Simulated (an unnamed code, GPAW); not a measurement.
# Which magnetic ion is it?

A 3d ion replaces Ti in TiO2, and the cell's charge is +0. A calculation (PBE+U, spin-orbit coupling in second variation, the unnamed code) gives:

| Property | Result |
| --- | --- |
| S | 1/2 |
| g | 1.8808, 1.8848, 1.9471 |
| moment in its sphere | 0.82 μB |

**Question.** Which ion is it, and why?

The centre is V⁴⁺ on a Ti site. The spin sits on V, with 6 O at 1.93 to 1.95 Å round it. The site and the cell's charge make the ion 4+. The high-spin ion of that charge with S = 1/2 in this row is V⁴⁺ d¹. Low-spin ions are left aside. The shift is negative: in a shell less than half full the orbital moment opposes the spin. This ion's orbital ground state is degenerate or nearly so in a regular site, where one determinant with spin-orbit coupling in second variation is unsure and g hangs on the level.

Wall times in the study that this comes from, which may hold more runs than are used here, on shared hosts:

| program | run | level | formula | atoms | k-mesh | cutoff | hardware | runs | wall time |
| --- | --- | --- | --- | --- | --- | --- | --- | --- | --- |
| unnamed code | relaxation of atoms | PBE+U, spin-polarised | Ti7VO16 | 24 | 2×2×2 | 420 eV | 4 threads of Arm Neoverse V1 | 1 | 23 s |
| unnamed code | SCF and magnetic anisotropy | PBE+U, spin-polarised | Ti7VO16 | 24 | 2×2×2 to 3×3×3 | 420 eV to 1410 eV | 4 threads of Arm Neoverse V1 | 7 | 2.2 to 3.4 min each |
| unnamed code | relaxation of atoms | PBE+U, spin-polarised | Ti3VO8 | 12 | 2×2×2 | 420 eV | 4 threads of Arm Neoverse V1 | 1 | 6.1 s |
| unnamed code | SCF and magnetic anisotropy | PBE+U, spin-polarised | Ti3VO8 | 12 | 3×3×2 | 420 eV | 4 threads of Arm Neoverse V1 | 1 | 59 s |
| unnamed code | SCF and magnetic anisotropy | PBE, spin-polarised | Ti7VO16 | 24 | 3×3×3 | 420 eV | 4 threads of Arm Neoverse V1 | 1 | 2.3 min |
| unnamed code | SCF and magnetic anisotropy | LDA, spin-polarised | Ti7VO16 | 24 | 3×3×3 | 420 eV | 4 threads of Arm Neoverse V1 | 1 | 54 s |
| unnamed code | SCF and magnetic anisotropy (altered settings) | PBE+U, spin-polarised | Ti7VO16 | 24 | 3×3×3 | 200 eV to 420 eV | 4 threads of Arm Neoverse V1 | 2 | 2.1 to 2.5 min each |
| unnamed code | SCF and magnetic anisotropy | PBEsol+U, spin-polarised | Ti7VO16 | 24 | 3×3×3 | 420 eV | 4 threads of Arm Neoverse V1 | 1 | 2.4 min |

[Hosts, paths, dates, database ids (printed as entryN), source tags and the programs' standing remarks are cut or masked in the printed files.]
